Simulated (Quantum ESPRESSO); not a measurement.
# KMnF3: parallel and opposed starts, part 2 of 3

Does KMnF3 prefer parallel or opposed moments, or none?

Quantum ESPRESSO 7.5; PBE with U = 4 eV on Mn d (ortho-atomic projectors); plane waves with GBRV 1.5 PBE potentials, no spin-orbit coupling.

So far, absolute magnetization (μB): step 2 (start 1: ferro +) 5.01.

**3. Run 2 (antiferro q=(0,1/2,1/2) +−)**

This order needs a doubled cell of 10 atoms. The wavevector q is in fractions of the reciprocal vectors of the crystal's primitive cell, as the cells of these inputs are built from it; moments change sign between cells as cos(2π q·R).

pw.in

```
&CONTROL
  calculation = 'scf'
  prefix = 'pwscf'
  outdir = './tmp'
  pseudo_dir = './pseudo'
  disk_io = 'nowf'
/
&SYSTEM
  ibrav = 0
  celldm(1) = 8
  nat = 10
  ntyp = 4
  ecutwfc = 40
  ecutrho = 280
  nbnd = 59
  occupations = 'smearing'
  smearing = 'fd'
  degauss = 0.00367493
  nspin = 2
  starting_magnetization(1) = 0
  starting_magnetization(2) = 0.3
  starting_magnetization(3) = -0.3
  starting_magnetization(4) = 0
/
&ELECTRONS
  conv_thr = 2d-08
  electron_maxstep = 150
  mixing_beta = 0.3
/
ATOMIC_SPECIES
K      39.0983 k_pbe_v1.4.uspp.F.UPF
Mn1    54.9380 mn_pbe_v1.5.uspp.F.UPF
Mn2    54.9380 mn_pbe_v1.5.uspp.F.UPF
F      18.9984 f_pbe_v1.4.uspp.F.UPF
CELL_PARAMETERS alat
   0.9895787067368    0.0000000000000    0.0000000000000
   0.0000000000000    1.9791574134737    0.0000000000000
   0.0000000000000    0.9895787067368    0.9895787067368
ATOMIC_POSITIONS crystal
K       0.5000000000    0.0000000000    0.5000000000
K       0.5000000000    0.5000000000    0.5000000000
Mn1     0.0000000000    0.0000000000    0.0000000000
Mn2     0.0000000000    0.5000000000    0.0000000000
F       0.5000000000    0.0000000000    0.0000000000
F       0.5000000000    0.5000000000    0.0000000000
F       0.0000000000    0.2500000000    0.0000000000
F       0.0000000000    0.7500000000    0.0000000000
F       0.0000000000    0.7500000000    0.5000000000
F       0.0000000000    0.2500000000    0.5000000000
K_POINTS automatic
6 3 6 0 0 0
HUBBARD {ortho-atomic}
U Mn1-3d 4.0000
U Mn2-3d 4.0000
```

The run is started by

```
OMP_NUM_THREADS=1 mpirun -n 4 pw.x -nk 4 -in pw.in > pw.out
```

The program printed:

```text
[banner, memory and clock lines left out]
Program PWSCF v.7.5 starts

     Message from routine setup:
     using ibrav=0 with symmetry is DISCOURAGED, use correct ibrav instead

     bravais-lattice index     =            0
     lattice parameter (alat)  =       8.0000  a.u.
     unit-cell volume          =     992.3183 (a.u.)^3
     number of atoms/cell      =           10
     number of atomic types    =            4
     number of electrons       =        90.00
     number of Kohn-Sham states=           59
     kinetic-energy cutoff     =      40.0000  Ry
     charge density cutoff     =     280.0000  Ry
     scf convergence threshold =      2.0E-08
     mixing beta               =       0.3000
     number of iterations used =            8  plain     mixing
     Exchange-correlation=  SLA  PW   PBX  PBC
                           (   1   4   3   4   0   0   0)
     Hubbard projectors: ortho-atomic
     Hubbard parameters of DFT+U (Dudarev formulation) in eV:
     U(Mn1-3d) =  4.0000
     U(Mn2-3d) =  4.0000

     Internal variables: lda_plus_u =T, lda_plus_u_kind = 0

     Internal variables: orbital_resolved =F, hub_pot_fix =F, apply_U = F

     celldm(1)=   8.000000  celldm(2)=   0.000000  celldm(3)=   0.000000
     celldm(4)=   0.000000  celldm(5)=   0.000000  celldm(6)=   0.000000

     crystal axes: (cart. coord. in units of alat)
               a(1) = (   0.989579   0.000000   0.000000 )
               a(2) = (   0.000000   1.979157   0.000000 )
               a(3) = (   0.000000   0.989579   0.989579 )

     reciprocal axes: (cart. coord. in units 2 pi/alat)
               b(1) = (  1.010531  0.000000  0.000000 )
               b(2) = (  0.000000  0.505266 -0.505266 )
               b(3) = (  0.000000  0.000000  1.010531 )

     PseudoPot. # 1 for K  read from file:
     k_pbe_v1.4.uspp.F.UPF
     Pseudo is Ultrasoft + core correction, Zval =  9.0

     PseudoPot. # 2 for Mn read from file:
     mn_pbe_v1.5.uspp.F.UPF
     Pseudo is Ultrasoft + core correction, Zval = 15.0

     PseudoPot. # 3 for Mn read from file:
     mn_pbe_v1.5.uspp.F.UPF
     Pseudo is Ultrasoft + core correction, Zval = 15.0

     PseudoPot. # 4 for F  read from file:
     f_pbe_v1.4.uspp.F.UPF
     Pseudo is Ultrasoft, Zval =  7.0

     atomic species   valence    mass     pseudopotential
     K                 9.00    39.09830     K ( 1.00)
     Mn1              15.00    54.93800     Mn( 1.00)
     Mn2              15.00    54.93800     Mn( 1.00)
     F                 7.00    18.99840     F ( 1.00)

     Starting magnetic structure
     atomic species   magnetization
     K               0.000
     Mn1             0.300
     Mn2            -0.300
     F               0.000

     16 Sym. Ops., with inversion, found

   Cartesian axes

     site n.     atom                  positions (alat units)
         1        K      tau(   1) = (   0.4947894   0.4947894   0.4947894  )
         2        K      tau(   2) = (   0.4947894   1.4843681   0.4947894  )
         3        Mn1    tau(   3) = (   0.0000000   0.0000000   0.0000000  )
         4        Mn2    tau(   4) = (   0.0000000   0.9895787   0.0000000  )
         5        F      tau(   5) = (   0.4947894   0.0000000   0.0000000  )
         6        F      tau(   6) = (   0.4947894   0.9895787   0.0000000  )
         7        F      tau(   7) = (   0.0000000   0.4947894   0.0000000  )
         8        F      tau(   8) = (   0.0000000   1.4843681   0.0000000  )
         9        F      tau(   9) = (   0.0000000   1.9791574   0.4947894  )
        10        F      tau(  10) = (   0.0000000   0.9895787   0.4947894  )

     number of k points=    24  Fermi-Dirac smearing, width (Ry)=  0.0037
                       cart. coord. in units 2pi/alat
        k(    1) = (   0.0000000   0.0000000   0.0000000), wk =   0.0092593
        k(    2) = (   0.0000000   0.0000000   0.1684218), wk =   0.0370370
        k(    3) = (   0.0000000   0.0000000   0.3368437), wk =   0.0370370
        k(    4) = (   0.0000000   0.0000000  -0.5052655), wk =   0.0092593
        k(    5) = (   0.0000000   0.1684218  -0.1684218), wk =   0.0370370
        [... 19 further k-points ...]

     Dense  grid:    78483 G-vectors     FFT dimensions: (  45,  90,  60)

     Smooth grid:    34035 G-vectors     FFT dimensions: (  32,  64,  45)

     Check: negative core charge=   -0.000025
     Generating pointlists ...
     new r_m :   0.2886 (alat units)  2.3091 (a.u.) for type    1
     new r_m :   0.2041 (alat units)  1.6328 (a.u.) for type    2
     new r_m :   0.2041 (alat units)  1.6328 (a.u.) for type    3
     new r_m :   0.2041 (alat units)  1.6328 (a.u.) for type    4

     Initial potential from superposition of free atoms

     starting charge      87.9930, renormalised to      90.0000

     STARTING HUBBARD OCCUPATIONS:

     =================== HUBBARD OCCUPATIONS ===================
     ------------------------ ATOM    3 ------------------------
     Tr[ns(  3)] (up, down, total) =   5.00000  0.00000  5.00000
     Atomic magnetic moment for atom   3 =   5.00000
     [... lines left out ...]
     ------------------------ ATOM    4 ------------------------
     Tr[ns(  4)] (up, down, total) =   0.00000  5.00000  5.00000
     Atomic magnetic moment for atom   4 =  -5.00000
     [... lines left out ...]
     Number of occupied Hubbard levels =   10.0000

     Atomic wfc used for Hubbard projectors are orthogonalized

     Starting wfcs are   66 randomized atomic wfcs

     Self-consistent Calculation

     iteration #  1     ecut=    40.00 Ry     beta= 0.30
     Davidson diagonalization with overlap
     ethr =  1.00E-02,  avg # of iterations =  6.9

     =================== HUBBARD OCCUPATIONS ===================
     ------------------------ ATOM    3 ------------------------
     Tr[ns(  3)] (up, down, total) =   4.96316  0.14995  5.11312
     Atomic magnetic moment for atom   3 =   4.81321
     [... lines left out ...]
     ------------------------ ATOM    4 ------------------------
     Tr[ns(  4)] (up, down, total) =   0.14995  4.96307  5.11302
     Atomic magnetic moment for atom   4 =  -4.81312
     [... lines left out ...]
     Number of occupied Hubbard levels =   10.2261

     Threshold (ethr) on eigenvalues was too large:
     Diagonalizing with lowered threshold

     Davidson diagonalization with overlap
     ethr =  8.50E-04,  avg # of iterations =  2.6

     total energy              =    -828.85137226 Ry
     estimated scf accuracy    <       0.77653467 Ry

     total magnetization       =     0.00 Bohr mag/cell
     absolute magnetization    =     9.77 Bohr mag/cell

     iteration #  2     ecut=    40.00 Ry     beta= 0.30
     Davidson diagonalization with overlap
     ethr =  8.63E-04,  avg # of iterations =  2.0

     total energy              =    -828.94072610 Ry
     estimated scf accuracy    <       0.09943032 Ry

     total magnetization       =    -0.00 Bohr mag/cell
     absolute magnetization    =     9.75 Bohr mag/cell

     [... further iterations left out ...]

     iteration # 10     ecut=    40.00 Ry     beta= 0.30
     Davidson diagonalization with overlap
     ethr =  7.63E-11,  avg # of iterations =  4.1

     negative rho (up, down):  5.600E-04 5.600E-04

     total energy              =    -828.96282069 Ry
     estimated scf accuracy    <       0.00000025 Ry

     total magnetization       =     0.00 Bohr mag/cell
     absolute magnetization    =     9.78 Bohr mag/cell

     iteration # 11     ecut=    40.00 Ry     beta= 0.30
     Davidson diagonalization with overlap
     ethr =  7.63E-11,  avg # of iterations =  3.7

     negative rho (up, down):  5.599E-04 5.599E-04

     Magnetic moment per site  (integrated on atomic sphere of radius R)
     atom   1 (R=0.289)  charge=  7.7145  magn= -0.0000
     atom   2 (R=0.289)  charge=  7.7145  magn=  0.0000
     atom   3 (R=0.204)  charge= 12.3346  magn=  4.2128
     atom   4 (R=0.204)  charge= 12.3346  magn= -4.2128
     atom   5 (R=0.204)  charge=  6.6934  magn=  0.0526
     atom   6 (R=0.204)  charge=  6.6934  magn= -0.0526
     atom   7 (R=0.204)  charge=  6.6935  magn=  0.0000
     atom   8 (R=0.204)  charge=  6.6935  magn=  0.0000
     atom   9 (R=0.204)  charge=  6.6936  magn=  0.0000
     atom  10 (R=0.204)  charge=  6.6936  magn=  0.0000

     End of self-consistent calculation

     =================== HUBBARD OCCUPATIONS ===================
     ------------------------ ATOM    3 ------------------------
     Tr[ns(  3)] (up, down, total) =   4.98488  0.22356  5.20844
     Atomic magnetic moment for atom   3 =   4.76132
     [... lines left out ...]
     ------------------------ ATOM    4 ------------------------
     Tr[ns(  4)] (up, down, total) =   0.22356  4.98488  5.20844
     Atomic magnetic moment for atom   4 =  -4.76132
     [... lines left out ...]
     Number of occupied Hubbard levels =   10.4169

     [... lines left out ...]
     the Fermi energy is     7.4180 ev

!    total energy              =    -828.96282085 Ry
     estimated scf accuracy    <          2.3E-09 Ry
     smearing contrib. (-TS)   =      -0.00000000 Ry
     internal energy E=F+TS    =    -828.96282085 Ry

     The total energy is F=E-TS. E is the sum of the following terms:
     one-electron contribution =    -496.19802742 Ry
     hartree contribution      =     289.16610635 Ry
     xc contribution           =    -128.42597793 Ry
     ewald contribution        =    -493.57122332 Ry
     Hubbard energy            =       0.06630148 Ry

     total magnetization       =    -0.00 Bohr mag/cell
     absolute magnetization    =     9.78 Bohr mag/cell

     convergence has been achieved in  11 iterations
```

The job ended after 74 s (4 MPI ranks of Intel Xeon Platinum 8488C (Sapphire Rapids), shared host; peak memory 0.92 GiB).

Spin moment in the atom's sphere by atom:

```
atom  spin moment in the atom's sphere (μB)
  K1                                   0.00
  K2                                   0.00
 Mn3                                   4.21
 Mn4                                  -4.21
  F5                                   0.05
  F6                                  -0.05
  F7                                   0.00
  F8                                   0.00
  F9                                   0.00
 F10                                   0.00
```

Read from the output:

* smearing term TS: 5.05e-16 eV
* magnetization: 0 μB
* absolute magnetization: 9.777 μB
* final state: antiferromagnetic

**4. Start 3: antiferro q=(1/2,1/2,1/2) +−**

The cell is doubled to 10 atoms to hold this order.

pw.in

```
&CONTROL
  calculation = 'scf'
  prefix = 'pwscf'
  outdir = './tmp'
  pseudo_dir = './pseudo'
  disk_io = 'nowf'
/
&SYSTEM
  ibrav = 0
  celldm(1) = 8
  nat = 10
  ntyp = 4
  ecutwfc = 40
  ecutrho = 280
  nbnd = 59
  occupations = 'smearing'
  smearing = 'fd'
  degauss = 0.00367493
  nspin = 2
  starting_magnetization(1) = 0
  starting_magnetization(2) = 0.3
  starting_magnetization(3) = -0.3
  starting_magnetization(4) = 0
/
&ELECTRONS
  conv_thr = 2d-08
  electron_maxstep = 150
  mixing_beta = 0.3
/
ATOMIC_SPECIES
K      39.0983 k_pbe_v1.4.uspp.F.UPF
Mn1    54.9380 mn_pbe_v1.5.uspp.F.UPF
Mn2    54.9380 mn_pbe_v1.5.uspp.F.UPF
F      18.9984 f_pbe_v1.4.uspp.F.UPF
CELL_PARAMETERS alat
   1.9791574134737    0.0000000000000    0.0000000000000
   0.9895787067368    0.9895787067368    0.0000000000000
   0.9895787067368    0.0000000000000    0.9895787067368
ATOMIC_POSITIONS crystal
K       0.7500000000    0.5000000000    0.5000000000
K       0.2500000000    0.5000000000    0.5000000000
Mn1     0.0000000000    0.0000000000    0.0000000000
Mn2     0.5000000000    0.0000000000    0.0000000000
F       0.2500000000    0.0000000000    0.0000000000
F       0.7500000000    0.0000000000    0.0000000000
F       0.7500000000    0.5000000000    0.0000000000
F       0.2500000000    0.5000000000    0.0000000000
F       0.7500000000    0.0000000000    0.5000000000
F       0.2500000000    0.0000000000    0.5000000000
K_POINTS automatic
3 6 6 0 0 0
HUBBARD {ortho-atomic}
U Mn1-3d 4.0000
U Mn2-3d 4.0000
```

The program printed:

```text
     [... lines left out ...]
Program PWSCF v.7.5 starts
     [... lines left out ...]
     number of atoms/cell      =           10
     [... lines left out ...]
     number of electrons       =        90.00
     number of Kohn-Sham states=           59
     kinetic-energy cutoff     =      40.0000  Ry
     charge density cutoff     =     280.0000  Ry
     scf convergence threshold =      2.0E-08
     [... lines left out ...]
     48 Sym. Ops., with inversion, found
     [... lines left out ...]
     number of k points=    10  Fermi-Dirac smearing, width (Ry)=  0.0037
     [... lines left out ...]
     iteration # 11     ecut=    40.00 Ry     beta= 0.30
     [... lines left out ...]
     Magnetic moment per site  (integrated on atomic sphere of radius R)
     atom   1 (R=0.289)  charge=  7.7146  magn= -0.0000
     atom   2 (R=0.289)  charge=  7.7146  magn= -0.0000
     atom   3 (R=0.204)  charge= 12.3359  magn=  4.2061
     atom   4 (R=0.204)  charge= 12.3359  magn= -4.2061
     atom   5 (R=0.204)  charge=  6.6932  magn= -0.0000
     atom   6 (R=0.204)  charge=  6.6932  magn= -0.0000
     atom   7 (R=0.204)  charge=  6.6932  magn= -0.0000
     atom   8 (R=0.204)  charge=  6.6932  magn= -0.0000
     atom   9 (R=0.204)  charge=  6.6932  magn= -0.0000
     atom  10 (R=0.204)  charge=  6.6932  magn= -0.0000
     [... lines left out ...]
     Tr[ns(  3)] (up, down, total) =   4.98428  0.22816  5.21244
     [... lines left out ...]
     Tr[ns(  4)] (up, down, total) =   0.22816  4.98428  5.21244
     [... lines left out ...]
     the Fermi energy is     7.4199 ev
!    total energy              =    -828.96417832 Ry
     estimated scf accuracy    <          7.4E-10 Ry
     smearing contrib. (-TS)   =      -0.00000000 Ry
     [... lines left out ...]
     total magnetization       =     0.00 Bohr mag/cell
     absolute magnetization    =     9.67 Bohr mag/cell
     convergence has been achieved in  11 iterations
```

Elapsed: 52 s, on 4 MPI ranks; peak memory 0.83 GiB; 3.4 min of CPU time.

Spin moment in the atom's sphere by atom:

```
atom  spin moment in the atom's sphere (μB)
  K1                                   0.00
  K2                                   0.00
 Mn3                                   4.21
 Mn4                                  -4.21
  F5                                   0.00
  F6                                   0.00
  F7                                   0.00
  F8                                   0.00
  F9                                   0.00
 F10                                   0.00
```

This step gave:

| Property | Result |
| --- | --- |
| smearing term TS | 3.42e-16 eV |
| magnetization | 0 μB |
| absolute magnetization | 9.668 μB |
| final state | antiferromagnetic |

**5. Run 4 (antiferro q=(0,0,1/2) +−)**

This order needs a doubled cell of 10 atoms.

pw.in

```
&CONTROL
  calculation = 'scf'
  prefix = 'pwscf'
  outdir = './tmp'
  pseudo_dir = './pseudo'
  disk_io = 'nowf'
/
&SYSTEM
  ibrav = 0
  celldm(1) = 8
  nat = 10
  ntyp = 4
  ecutwfc = 40
  ecutrho = 280
  nbnd = 59
  occupations = 'smearing'
  smearing = 'fd'
  degauss = 0.00367493
  nspin = 2
  starting_magnetization(1) = 0
  starting_magnetization(2) = 0.3
  starting_magnetization(3) = -0.3
  starting_magnetization(4) = 0
/
&ELECTRONS
  conv_thr = 2d-08
  electron_maxstep = 150
  mixing_beta = 0.3
/
ATOMIC_SPECIES
K      39.0983 k_pbe_v1.4.uspp.F.UPF
Mn1    54.9380 mn_pbe_v1.5.uspp.F.UPF
Mn2    54.9380 mn_pbe_v1.5.uspp.F.UPF
F      18.9984 f_pbe_v1.4.uspp.F.UPF
CELL_PARAMETERS alat
   0.9895787067368    0.0000000000000    0.0000000000000
   0.0000000000000    0.9895787067368    0.0000000000000
   0.0000000000000    0.0000000000000    1.9791574134737
ATOMIC_POSITIONS crystal
K       0.5000000000    0.5000000000    0.2500000000
K       0.5000000000    0.5000000000    0.7500000000
Mn1     0.0000000000    0.0000000000    0.0000000000
Mn2     0.0000000000    0.0000000000    0.5000000000
F       0.5000000000    0.0000000000    0.0000000000
F       0.5000000000    0.0000000000    0.5000000000
F       0.0000000000    0.5000000000    0.0000000000
F       0.0000000000    0.5000000000    0.5000000000
F       0.0000000000    0.0000000000    0.2500000000
F       0.0000000000    0.0000000000    0.7500000000
K_POINTS automatic
6 6 3 0 0 0
HUBBARD {ortho-atomic}
U Mn1-3d 4.0000
U Mn2-3d 4.0000
```

The program printed:

```text
     [... lines left out ...]
Program PWSCF v.7.5 starts
     [... lines left out ...]
     number of atoms/cell      =           10
     [... lines left out ...]
     number of electrons       =        90.00
     number of Kohn-Sham states=           59
     kinetic-energy cutoff     =      40.0000  Ry
     charge density cutoff     =     280.0000  Ry
     scf convergence threshold =      2.0E-08
     [... lines left out ...]
     16 Sym. Ops., with inversion, found
     [... lines left out ...]
     number of k points=    20  Fermi-Dirac smearing, width (Ry)=  0.0037
     [... lines left out ...]
     iteration # 11     ecut=    40.00 Ry     beta= 0.30
     [... lines left out ...]
     Magnetic moment per site  (integrated on atomic sphere of radius R)
     atom   1 (R=0.289)  charge=  7.7143  magn=  0.0000
     atom   2 (R=0.289)  charge=  7.7143  magn=  0.0000
     atom   3 (R=0.204)  charge= 12.3337  magn=  4.2201
     atom   4 (R=0.204)  charge= 12.3337  magn= -4.2201
     atom   5 (R=0.204)  charge=  6.6937  magn=  0.0540
     atom   6 (R=0.204)  charge=  6.6937  magn= -0.0540
     atom   7 (R=0.204)  charge=  6.6937  magn=  0.0540
     atom   8 (R=0.204)  charge=  6.6937  magn= -0.0540
     atom   9 (R=0.204)  charge=  6.6934  magn= -0.0000
     atom  10 (R=0.204)  charge=  6.6934  magn= -0.0000
     [... lines left out ...]
     Tr[ns(  3)] (up, down, total) =   4.98563  0.21870  5.20434
     [... lines left out ...]
     Tr[ns(  4)] (up, down, total) =   0.21870  4.98563  5.20434
     [... lines left out ...]
     the Fermi energy is     7.6943 ev
!    total energy              =    -828.96134263 Ry
     estimated scf accuracy    <          6.6E-09 Ry
     smearing contrib. (-TS)   =      -0.00000000 Ry
     [... lines left out ...]
     total magnetization       =    -0.00 Bohr mag/cell
     absolute magnetization    =     9.89 Bohr mag/cell
     convergence has been achieved in  11 iterations
```

It took 62 s on 4 MPI ranks; peak memory 0.74 GiB.

This step gave:

```yaml
smearing_term_ts: 1.36e-13 eV
magnetization: 0 μB
absolute_magnetization: 9.893 μB
final_state: antiferromagnetic
largest_moment: 4.220 μB
```

(Continued in part 3 of 3.)

[Logs and program files are shortened in this print: banners, set-up blocks, solver, clock and traceback lines can be left out without a mark of their own.]

[Logs are printed without paths, hosts, clocks, repeated set-up lines and the standing remarks that a program may print on its own settings, such as how far it seeks lower states.]

[Hosts, paths, dates, database ids (printed as entryN), source tags and the programs' standing remarks are cut or masked in the printed files.]

[Where a cell is said to come from a database of computed structures, the database is the Materials Project.]
